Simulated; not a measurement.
**Charge state 0 of Be_Zn in ZnO (P6_3mc)**

One charge state (0) of a substitutional impurity in ZnO (P6_3mc), run in a cell of 72 host atoms with 1 Zn taken out and 1 Be put in.

Main program and level: unnamed code; plane-wave PAW DFT, PBE; relaxation and single points of a defect supercell.

## Step 1: The structure

The cell holds 72 atoms: 35 Zn, 36 O and 1 Be. Cell: a = 9.840 Å, b = 9.840 Å, c = 10.588 Å, α = 90.0°, β = 90.0°, γ = 120.0°. It derives from ZnO (space group P6_3mc). Nearest the centre at fractional (0.444, 0.556, 0.001): Be34 at 0.00 Å, O16 at 2.00 Å, O48 at 2.00 Å, O40 at 2.00 Å, O35 at 2.01 Å, Zn13 at 3.25 Å, Zn45 at 3.25 Å, Zn9 at 3.25 Å.

Coordinates:

```xyz
72
Lattice="9.8399 0.0000 0.0000 -4.9199 8.5216 0.0000 0.0000 0.0000 10.5879" Properties=species:S:1:pos:R:3 pbc="T T T"
Zn    1.6400    0.9468    2.6547
Zn    0.0000    1.8937    0.0077
O     0.0000    1.8937    2.0146
O     1.6400    0.9468    4.6616
Zn    1.6400    0.9468    7.9487
Zn    0.0000    1.8937    5.3017
O     0.0000    1.8937    7.3085
O     1.6400    0.9468    9.9555
Zn    0.0000    3.7874    2.6547
Zn   -1.6400    4.7342    0.0077
O    -1.6400    4.7342    2.0146
O     0.0000    3.7874    4.6616
Zn    0.0000    3.7874    7.9487
Zn   -1.6400    4.7342    5.3017
O    -1.6400    4.7342    7.3085
O     0.0000    3.7874    9.9555
Zn   -1.6400    6.6279    2.6547
Zn   -3.2800    7.5747    0.0077
O    -3.2800    7.5747    2.0146
O    -1.6400    6.6279    4.6616
Zn   -1.6400    6.6279    7.9487
Zn   -3.2800    7.5747    5.3017
O    -3.2800    7.5747    7.3085
O    -1.6400    6.6279    9.9555
Zn    4.9199    0.9468    2.6547
Zn    3.2800    1.8937    0.0077
O     3.2800    1.8937    2.0146
O     4.9199    0.9468    4.6616
Zn    4.9199    0.9468    7.9487
Zn    3.2800    1.8937    5.3017
O     3.2800    1.8937    7.3085
O     4.9199    0.9468    9.9555
Zn    3.2800    3.7874    2.6547
Be    1.6400    4.7342    0.0077
O     1.6400    4.7342    2.0146
O     3.2800    3.7874    4.6616
Zn    3.2800    3.7874    7.9487
Zn    1.6400    4.7342    5.3017
O     1.6400    4.7342    7.3085
O     3.2800    3.7874    9.9555
Zn    1.6400    6.6279    2.6547
Zn    0.0000    7.5747    0.0077
O     0.0000    7.5747    2.0146
O     1.6400    6.6279    4.6616
Zn    1.6400    6.6279    7.9487
Zn    0.0000    7.5747    5.3017
O     0.0000    7.5747    7.3085
O     1.6400    6.6279    9.9555
Zn    8.1999    0.9468    2.6547
Zn    6.5599    1.8937    0.0077
O     6.5599    1.8937    2.0146
O     8.1999    0.9468    4.6616
Zn    8.1999    0.9468    7.9487
Zn    6.5599    1.8937    5.3017
O     6.5599    1.8937    7.3085
O     8.1999    0.9468    9.9555
Zn    6.5599    3.7874    2.6547
Zn    4.9199    4.7342    0.0077
O     4.9199    4.7342    2.0146
O     6.5599    3.7874    4.6616
Zn    6.5599    3.7874    7.9487
Zn    4.9199    4.7342    5.3017
O     4.9199    4.7342    7.3085
O     6.5599    3.7874    9.9555
Zn    4.9199    6.6279    2.6547
Zn    3.2800    7.5747    0.0077
O     3.2800    7.5747    2.0146
O     4.9199    6.6279    4.6616
Zn    4.9199    6.6279    7.9487
Zn    3.2800    7.5747    5.3017
O     3.2800    7.5747    7.3085
O     4.9199    6.6279    9.9555
```

Screening for the image-charge correction: ε∞ = (5.21, 5.21, 5.27), ε0 = (10.46, 10.46, 11.47), from a response run on this crystal (DFPT, PBE) at that run's own cell.

The cell's shortest repeat is 9.8 Å.

The total moment is held at 2 μB.

## Step 2: Relaxation, PBE

Random displacements of about 0.03 Å break the site symmetry at the start, so that the relaxation can reach a distorted minimum if there is one. Forces are taken at the zone centre alone. The moment is locked at 2 μB to get this spin state; other moments, where tried, are runs of their own.

Contents of q0_M2.relax_smeared/input.yaml:

```yaml
crystal:
  lattice:
    - [3.27996292, 0.0, 0.0]
    - [-1.63998146, 2.84053121, 0.0]
    - [0.0, 0.0, 5.29396839]
  atoms:
    - { symbol: Zn, position: [0.66666667, 0.33333333, 0.50145862] }
    - { symbol: Zn, position: [0.33333333, 0.66666667, 0.00145862] }
    - { symbol: O, position: [0.33333333, 0.66666667, 0.38054138] }
    - { symbol: O, position: [0.66666667, 0.33333333, 0.88054138] }
  supercell: [3, 3, 2]
  defects: [{ substitution: { at: 33, symbol: Be } }]
basis:
  ecutwfc: 420
  xc_grid: 2
hamiltonian:
  xc: pbe
  pseudopotentials: { kind: paw, paw: { folder: soft_1 } }
kpoints:
  mp_grid: { grid: [1, 1, 1] }
magnetization:
  spin_polarized: true
  initial_magnetization: 2
  spin_locking: { lock_magnetization: hard }
scf:
  occupations: { method: fermi_dirac, width: 0.01 }
  max_iter: 80
output:
  forces: true
  charged_corrections:
    epsilon: [5.21, 5.21, 5.27]
    static_epsilon: [10.46, 10.46, 11.47]
relax:
  f_tol: 0.008
  max_steps: 80
  random_displacement: { amplitude: 0.03, seed: 6 }
checkpoint:
  write: "../q0_M2.relax_smeared.run"
  compress: false
  write_wavefunctions: true
  write_every: 100000
```

Started as:

```console
$ dft run input.yaml --threads 4 --pin off --max-ram 7536MiB --backend cpu --events-out ev --progress --plain --runs-dir out
```

Numbers of over 12 decimals in the logs are rounded to 6 here.

The log of the run:

```text
[... repeated set-up lines and file paths are left out, and long positions are rounded to six places ...]
Engine: dft, aarch64-unknown-linux-gnu
Pseudopotentials: kind: paw
Pseudopotential: Zn, paw, valence charge 12, recommended cutoff 420 eV (normal), soft_1/Zn.paw
Pseudopotential: O, paw, valence charge 6, recommended cutoff 420 eV (normal), soft_1/O.paw
Pseudopotential: Be, paw, valence charge 2, recommended cutoff 420 eV (normal), soft_1/Be.paw
Functional definition: PBE
  parameter kappa = 0.804
  parameter beta = 0.066725
  exchange = pbe_x(kappa = kappa, mu = beta*pi^2/3)
  correlation = pbe_c(beta = beta)
Crystal: 72 atoms, lattice volume = 887.815 Å³
Basis set: ecut = 420 eV, 17399 PW (Γ), exchange–correlation on 144×144×144 points (8 copies of the dense FFT grid, shifted against one another)
Bands: 392, of which v1, the nominal top of the filled ones, is band 319 counted from 1 (318 counted from 0)
Symmetry: 1 space group operations
k-points: 1
Non-local potential: Zn, projectors of the file, l = 0: 2, l = 1: 2, l = 2: 3, l = 3: 1
Non-local potential: O, projectors of the file, l = 0: 2, l = 1: 2, l = 2: 1
Non-local potential: Be, projectors of the file, l = 0: 2, l = 1: 2, l = 2: 1
PAW form: soft (Blöchl's): semilocal exchange-correlation on the pseudo side does not see the compensation charge
PAW one-centre angular grid: Zn, 590 points (default); XC on 64 Gauss nodes
PAW one-centre angular grid: O, 110 points (default); XC on 64 Gauss nodes
PAW one-centre angular grid: Be, 110 points (default); XC on 64 Gauss nodes
Initial density: superposition of atomic densities (chi_scale 0.1, normalization cell, long waves kept (reshape's long-wave potential 0.26 eV rms))
Starting moments: Σ|m| = 2 μB on 72 of 72 sites
Initial wavefunctions: pseudopotential atomic-orbital guess
Functional: x = pbe(κ = 0.804, μ = 0.219515), c = pbe(β = 0.066725)
SCF iter   1: F=—  HF=-136715.340587 eV  |F-HF|=—  |Δ(HF+E_count)|=         —  Δρ=5.66e-2 (↑5.23e-2 ↓5.66e-2)  dr2=5.88e1  dr2_m=7.92e-2  M=2.000 μB ∫|m|=2.000 μB  β_m=0.30  ethr=3.10e-3  ⟨swp⟩=7.0  Hψ=3354  notcnv=0
preconditioner: auto → Kerker (q_TF=auto, 2.582 Å⁻¹)  [metal: Δε(μ)=0.017 eV  Ē_g=13.527 eV  σ=0.010 eV  W_gap=0.41  n_scr=242 (ndim 8)  ℏωp=31.5 eV  f_vac=0.001  D(μ)=41.67/eV (n_scr^D=386)]
spin=Collinear: Kerker preconditioning applied to the charge; magnetization (m = ρ↑ − ρ↓) channel mixes plain (no charge-response kernel on spin).
SCF iter   2: F=—  HF=-136702.553938 eV  |F-HF|=—  |Δ(HF+E_count)|=    1.28e1  Δρ=2.95e-2 (↑2.71e-2 ↓2.95e-2)  dr2=1.93e1  dr2_m=1.80e-2  M=2.000 μB ∫|m|=2.000 μB  β_m=0.43  ethr=3.10e-3  ⟨swp⟩=2.0  Hψ=1486  notcnv=0  defer=128
SCF iter   3: F=—  HF=-136698.080536 eV  |F-HF|=—  |Δ(HF+E_count)|=    4.47e0  Δρ=9.97e-3 (↑9.36e-3 ↓9.97e-3)  dr2=3.94e0  dr2_m=2.10e-3  M=2.000 μB ∫|m|=2.002 μB  β_m=0.57  ethr=3.03e-3  ⟨swp⟩=3.0  Hψ=1430  notcnv=0  defer=128
SCF iter   4: F=—  HF=-136697.610595 eV  |F-HF|=—  |Δ(HF+E_count)|=   4.70e-1  Δρ=4.15e-3 (↑3.94e-3 ↓4.15e-3)  dr2=7.62e-1  dr2_m=1.66e-3  M=2.000 μB ∫|m|=2.004 μB  β_m=0.79  ethr=6.17e-4  ⟨swp⟩=3.0  Hψ=1246  notcnv=0  defer=128
SCF iter   5: F=—  HF=-136697.904881 eV  |F-HF|=—  |Δ(HF+E_count)|=   2.94e-1  Δρ=4.25e-3 (↑3.46e-3 ↓4.25e-3)  dr2=6.47e-1  dr2_m=3.37e-3  M=2.000 μB ∫|m|=2.005 μB  β_m=0.67  ethr=1.19e-4  ⟨swp⟩=2.0  Hψ=1492  notcnv=0  defer=128
SCF iter   6: F=—  HF=-136697.836811 eV  |F-HF|=—  |Δ(HF+E_count)|=   6.81e-2  Δρ=8.07e-4 (↑7.29e-4 ↓8.07e-4)  dr2=9.29e-2  dr2_m=2.54e-4  M=2.000 μB ∫|m|=2.004 μB  β_m=0.83  ethr=1.01e-4  ⟨swp⟩=2.0  Hψ=1242  notcnv=0  defer=128
SCF iter   7: F=—  HF=-136697.853377 eV  |F-HF|=—  |Δ(HF+E_count)|=   1.66e-2  Δρ=9.28e-4 (↑7.68e-4 ↓9.28e-4)  dr2=5.61e-2  dr2_m=1.27e-4  M=2.000 μB ∫|m|=2.004 μB  β_m=0.75  ethr=1.46e-5  ⟨swp⟩=3.0  Hψ=1236  notcnv=0  defer=128
SCF iter   8: F=—  HF=-136697.847367 eV  |F-HF|=—  |Δ(HF+E_count)|=   6.01e-3  Δρ=4.33e-4 (↑3.70e-4 ↓4.33e-4)  dr2=1.78e-2  dr2_m=6.26e-5  M=2.000 μB ∫|m|=2.004 μB  β_m=0.73  ethr=8.80e-6  ⟨swp⟩=2.5  Hψ=1214  notcnv=0  defer=128
SCF iter   9: F=—  HF=-136697.843281 eV  |F-HF|=—  |Δ(HF+E_count)|=   4.09e-3  Δρ=2.66e-4 (↑2.45e-4 ↓2.66e-4)  dr2=6.33e-3  dr2_m=5.63e-6  M=2.000 μB ∫|m|=2.004 μB  β_m=0.86  ethr=2.79e-6  ⟨swp⟩=2.0  Hψ=1212  notcnv=0  defer=128
SCF iter  10: F=—  HF=-136697.843784 eV  |F-HF|=—  |Δ(HF+E_count)|=   5.03e-4  Δρ=2.49e-4 (↑2.31e-4 ↓2.49e-4)  dr2=2.36e-3  dr2_m=4.57e-6  M=2.000 μB ∫|m|=2.004 μB  β_m=0.74  ethr=9.93e-7  ⟨swp⟩=2.0  Hψ=1242  notcnv=0  defer=128
SCF iter  11: F=—  HF=-136697.843636 eV  |F-HF|=—  |Δ(HF+E_count)|=   1.48e-4  Δρ=1.27e-4 (↑1.18e-4 ↓1.27e-4)  dr2=5.48e-4  dr2_m=1.11e-6  M=2.000 μB ∫|m|=2.004 μB  β_m=0.67  ethr=3.70e-7  ⟨swp⟩=2.0  Hψ=1261  notcnv=0  defer=128
SCF iter  12: F=—  HF=-136697.843934 eV  |F-HF|=—  |Δ(HF+E_count)|=   2.98e-4  Δρ=5.26e-5 (↑5.26e-5 ↓5.24e-5)  dr2=1.42e-4  dr2_m=2.72e-7  M=2.000 μB ∫|m|=2.004 μB  β_m=0.71  ethr=8.59e-8  ⟨swp⟩=2.0  Hψ=1351  notcnv=0  defer=128
SCF iter  13: F=—  HF=-136697.843998 eV  |F-HF|=—  |Δ(HF+E_count)|=   6.37e-5  Δρ=3.64e-5 (↑3.49e-5 ↓3.64e-5)  dr2=4.50e-5  dr2_m=4.76e-8  M=2.000 μB ∫|m|=2.004 μB  β_m=0.71  ethr=2.23e-8  ⟨swp⟩=2.0  Hψ=1223  notcnv=0  defer=128
SCF iter  14: F=—  HF=-136697.844020 eV  |F-HF|=—  |Δ(HF+E_count)|=   2.27e-5  Δρ=1.56e-5 (↑1.48e-5 ↓1.56e-5)  dr2=1.11e-5  dr2_m=1.96e-8  M=2.000 μB ∫|m|=2.004 μB  β_m=0.64  ethr=7.06e-9  ⟨swp⟩=2.0  Hψ=1229  notcnv=0  defer=128
SCF iter  15: F=—  HF=-136697.844020 eV  |F-HF|=—  |Δ(HF+E_count)|=   3.53e-7  Δρ=6.95e-6 (↑6.28e-6 ↓6.95e-6)  dr2=4.04e-6  dr2_m=1.09e-8  M=2.000 μB ∫|m|=2.004 μB  β_m=0.78  ethr=1.74e-9  ⟨swp⟩=2.0  Hψ=1229  notcnv=0  defer=128
SCF iter  16: F=-136697.844019 eV  HF=-136697.844020 eV  |F-HF|=1.30e-6  |Δ(HF+E_count)|=   4.78e-7  Δρ=5.48e-6 (↑4.94e-6 ↓5.48e-6)  dr2=1.57e-6  dr2_m=3.03e-9  M=2.000 μB ∫|m|=2.004 μB  ethr=2.51e-10  ⟨swp⟩=3.0  Hψ=1998  notcnv=0
SCF 1 converged in 16 iterations: F = -136697.844019 eV  dr2 = 1.57e-6
  greatest PAW one-centre occupation: 0.988 electrons in one spin orbital (limit 2), on the Zn atom at site 20 (counted from 0), in its partial waves of l = 2
relax step   1: F+E_penalty+E_count = -136697.84401902 eV  Δ(F+E_penalty+E_count) = +0.000e0 eV  max|allowed force component| = 2.120e0 eV/Å  Δτ_max = 0.0000 Å  (16 SCF iters, dr2 threshold 1.60e-6 eV, accepted)
[... the SCF cycles and remarks between the steps are left out from here to the last step ...]
relax step   2: F+E_penalty+E_count = -136699.02221030 eV  Δ(F+E_penalty+E_count) = -1.178e0 eV  max|allowed force component| = 1.161e0 eV/Å  Δτ_max = 0.1660 Å  (9 SCF iters, dr2 threshold 1.00e-4 eV, accepted)
relax step   3: F+E_penalty+E_count = -136699.39883403 eV  Δ(F+E_penalty+E_count) = -3.766e-1 eV  max|allowed force component| = 7.378e-1 eV/Å  Δτ_max = 0.1921 Å  (9 SCF iters, dr2 threshold 8.43e-5 eV, accepted)
relax step   4: F+E_penalty+E_count = -136699.46147563 eV  Δ(F+E_penalty+E_count) = -6.264e-2 eV  max|allowed force component| = 1.786e-1 eV/Å  Δτ_max = 0.0659 Å  (7 SCF iters, dr2 threshold 1.00e-4 eV, accepted)
relax step   5: F+E_penalty+E_count = -136699.46619465 eV  Δ(F+E_penalty+E_count) = -4.719e-3 eV  max|allowed force component| = 9.203e-3 eV/Å  Δτ_max = 0.0144 Å  (7 SCF iters, dr2 threshold 1.99e-6 eV, accepted)
SCF iter   1: F=—  HF=-136699.465981 eV  |F-HF|=—  |Δ(HF+E_count)|=         —  Δρ=3.72e-5 (↑3.32e-5 ↓3.72e-5)  dr2=2.08e-5  dr2_m=2.36e-7  M=2.000 μB ∫|m|=2.005 μB  β_m=0.30  ethr=2.47e-8  ⟨swp⟩=5.0  Hψ=1976  notcnv=0  defer=128
SCF iter   2: F=—  HF=-136699.466218 eV  |F-HF|=—  |Δ(HF+E_count)|=   2.38e-4  Δρ=2.65e-5 (↑2.42e-5 ↓2.65e-5)  dr2=1.10e-5  dr2_m=1.03e-7  M=2.000 μB ∫|m|=2.005 μB  β_m=0.65  ethr=3.26e-9  ⟨swp⟩=1.0  Hψ=902  notcnv=0  defer=128
SCF iter   3: F=—  HF=-136699.466215 eV  |F-HF|=—  |Δ(HF+E_count)|=   3.05e-6  Δρ=6.57e-6 (↑5.16e-6 ↓6.57e-6)  dr2=1.11e-6  dr2_m=1.40e-8  M=2.000 μB ∫|m|=2.005 μB  β_m=0.61  ethr=1.72e-9  ⟨swp⟩=2.5  Hψ=1183  notcnv=0  defer=128
SCF iter   4: F=—  HF=-136699.466215 eV  |F-HF|=—  |Δ(HF+E_count)|=   1.37e-7  Δρ=1.48e-6 (↑1.40e-6 ↓1.48e-6)  dr2=2.51e-7  dr2_m=4.97e-10  M=2.000 μB ∫|m|=2.005 μB  β_m=0.81  ethr=1.73e-10  ⟨swp⟩=2.0  Hψ=1293  notcnv=0  defer=128
SCF iter   5: F=—  HF=-136699.466215 eV  |F-HF|=—  |Δ(HF+E_count)|=  1.75e-10  Δρ=1.40e-6 (↑1.09e-6 ↓1.40e-6)  dr2=1.22e-7  dr2_m=5.87e-10  M=2.000 μB ∫|m|=2.005 μB  β_m=0.73  ethr=1.00e-11  ⟨swp⟩=3.0  Hψ=2004  notcnv=0
SCF iter   6: F=-136699.466215 eV  HF=-136699.466215 eV  |F-HF|=4.67e-8  |Δ(HF+E_count)|=   1.70e-8  Δρ=6.62e-7 (↑5.50e-7 ↓6.62e-7)  dr2=5.35e-8  dr2_m=1.11e-10  M=2.000 μB ∫|m|=2.005 μB  ethr=1.00e-11  ⟨swp⟩=3.0  Hψ=1998  notcnv=0
SCF 6 converged in 6 iterations: F = -136699.466215 eV  dr2 = 5.35e-8
relax step   6: F+E_penalty+E_count = -136699.46621499 eV  Δ(F+E_penalty+E_count) = -2.034e-5 eV  max|allowed force component| = 5.527e-4 eV/Å  Δτ_max = 0.0013 Å  (6 SCF iters, accepted)
NSCF: frozen V_eff on 1 k-points
the band table was solved once a step of the walk had ended and its energy, with any forces and stress, was formed, with the checks that follow a solve (2667 applications of the Hamiltonian). They found nothing against the state; [...]
SCF converged after 6 iterations
Stability checked in part: among states of this total moment the steps that led to this state did not find it unstable. No probe was made; neither looks for a lower state of another moment (fixed_total_moment; see scf.lower_state_search)
Magnetization: 2.0000 μB (320.0000 up, 318.0000 down)
Absolute magnetization: 2.0055 μB (∫|ρ↑−ρ↓|, with the PAW one-centre terms)
Spin contamination: 0.0002 ħ² per cell (⟨S²⟩ above its minimum at these occupations)
Per-site moments (μB) at R_I (Å): [(0.011114, 0.825270), (0.00773557, 0.825276), (0.026165, 0.825270), [... 69 left out ...]
Free energy (F): -136699.466215 eV
Harris-Foulkes:  -136699.466215 eV  (|F-HF|=4.67e-8)
Internal energy: -136699.452339 eV  (E = F + TS)
E sigma→0 (E₀):  -136699.459277 eV
Entropy (-TS):   -0.013876 eV (-0.193 meV/atom)
Fermi energy:    6.869463 (↑ 8.517081, ↓ 6.498035) eV
--- Per-component energies (eV) ---
  E_band       = 766.367764
  E_kinetic    = 11168.230668
  E_local      = -79411.351588  (includes V_loc(G=0)·N_el)
  E_nonlocal   = 30770.692312
  E_hartree    = 29835.026796
  E_xc         = -5299.795236
  E_vxc        = -5039.189932  (∫ρ·V_xc dr)
  E_paw        = -72420.194842  (= ΣΔE_a)
  E_vpaw       = -16392.084557  (= ΣTr[D̂ρ^β])
  E_aug_tail   = 0.017817  (compensation charges beyond the density's cutoff)
  E_ewald      = -51342.078266
  E_smearing   = -0.013876  (= −TS)
  E_closure    = -0.000000  (closes the sum)
  Σ components = -136699.466215   (vs F -136699.466215, Δ=0.00e0)
--- Forces (eV/Å), atoms counted from 1 ---
  atom   1  Zn     0.00001551     0.00010491     0.00001199
  atom   2  Zn     0.00030622    -0.00022758    -0.00021882
  [... 6 atoms left out ...]
  atom   9  Zn    -0.00001779     0.00005274     0.00033752
  [... 3 atoms left out ...]
  atom  13  Zn     0.00002374    -0.00001796     0.00024838
  [... 2 atoms left out ...]
  atom  16  O      0.00025651     0.00019293    -0.00012833
  [... 17 atoms left out ...]
  atom  34  Be    -0.00008230    -0.00008409    -0.00034843
  atom  35  O      0.00004008     0.00005871     0.00055133
  [... 1 atom left out ...]
  atom  37  Zn    -0.00008765    -0.00001667     0.00015217
  [... 2 atoms left out ...]
  atom  40  O     -0.00008242     0.00017878    -0.00008630
  atom  41  Zn     0.00003827    -0.00010764     0.00017771
  [... 3 atoms left out ...]
  atom  45  Zn     0.00007123    -0.00001977     0.00021095
  [... 2 atoms left out ...]
  atom  48  O     -0.00004762    -0.00020872    -0.00011484
  [... 24 atoms left out ...]
  max |Σ_I F_I| component: 9.66e-5 eV/Å
--- Band table (eV) ---
  k-point 0 ↑: bands = ["-11.2622", "-10.9503", "-10.9224", "-10.8426", [... 384 left out ...] "15.3209", "15.6062", "15.6062", "16.3052"]
  k-point 0 ↓: bands = ["-11.2199", "-10.9083", "-10.8796", "-10.8021", [... 384 left out ...] "15.3732", "15.6552", "15.6552", "16.3463"]
--- Relaxed structure (6 steps of the walk, 6 accepted, 0 SCFs on fresh bases) ---
  F+E_penalty+E_count = -136699.46621499 eV   max|allowed force component| = 5.527e-4 eV/Å
  atoms:
    - { symbol: Zn, position: [0.222830, 0.111425, 0.251013] }
    - { symbol: Zn, position: [0.117363, 0.228067, -0.000254] }
    [... 6 atoms left out ...]
    - { symbol: Zn, position: [0.228360, 0.447276, 0.243068] }
    [... 3 atoms left out ...]
    - { symbol: Zn, position: [0.228211, 0.447202, 0.758052] }
    [... 2 atoms left out ...]
    - { symbol: O, position: [0.251939, 0.459065, 0.949161] }
    [... 17 atoms left out ...]
    - { symbol: Be, position: [0.444886, 0.555541, 0.001831] }
    - { symbol: O, position: [0.444885, 0.555543, 0.163291] }
    [... 1 atom left out ...]
    - { symbol: Zn, position: [0.553225, 0.447205, 0.758052] }
    [... 2 atoms left out ...]
    - { symbol: O, position: [0.541354, 0.459065, 0.949161] }
    - { symbol: Zn, position: [0.553151, 0.772069, 0.243073] }
    [... 3 atoms left out ...]
    - { symbol: Zn, position: [0.553227, 0.772221, 0.758051] }
    [... 2 atoms left out ...]
    - { symbol: O, position: [0.541360, 0.748484, 0.949160] }
    [... 24 atoms left out ...]
```

The job ended after 100 s (4 threads of Arm Neoverse V2, shared host; peak memory 2.3 GiB; 6.5 min of CPU time).

Step by step:

```csv
step,energy less that of the first step (eV),largest force component (eV/Å)
1,0.0000,2.1204
2,-1.1782,1.1611
3,-1.5548,0.7378
4,-1.6175,0.1786
5,-1.6222,0.0092
6,-1.6222,0.0006
```

The atoms that moved most (Å, from the sites as typed, ahead of the random displacement, the mean shift of all atoms taken out):

```csv
atom,dx,dy,dz,length
O35,0.000,0.000,-0.282,0.282
O40,-0.216,0.125,0.098,0.268
O48,0.000,-0.250,0.098,0.268
O16,0.216,0.125,0.098,0.268
Zn37,-0.041,0.024,0.081,0.094
Zn13,0.041,0.024,0.081,0.094
Zn45,0.000,-0.047,0.081,0.094
Zn33,-0.042,0.024,-0.077,0.091
```

The largest force component ends at 0.0006 eV/Å, within the tolerance of 0.008 eV/Å. The energy fell by 1.62 eV, counted from the randomly displaced start.

Neighbours of Be34 at the end:

```csv
atom,distance (Å)
O35,1.710
O48,1.736
O40,1.736
O16,1.736
Zn33,3.151
Zn9,3.151
Zn41,3.151
Zn37,3.174
Zn13,3.174
Zn45,3.174
Zn42,3.223
Zn58,3.223
Zn66,3.223
Zn10,3.223
Zn2,3.223
Zn26,3.223
```

(Part 1 of 2 ends here.)

[Logs are printed without paths, hosts, clocks, repeated set-up lines and the standing remarks that a program may print on its own settings, such as how far it seeks lower states.]

[Hosts, paths, dates, database ids (printed as entryN), source tags and the programs' standing remarks are cut or masked in the printed files.]

[A defect's name tells the site on which it was built; relaxed atoms can leave that site.]

[For some hosts the program warned that the k-mesh of the response run may be too coarse for force constants and the static dielectric constant; such warnings are not shown here.]
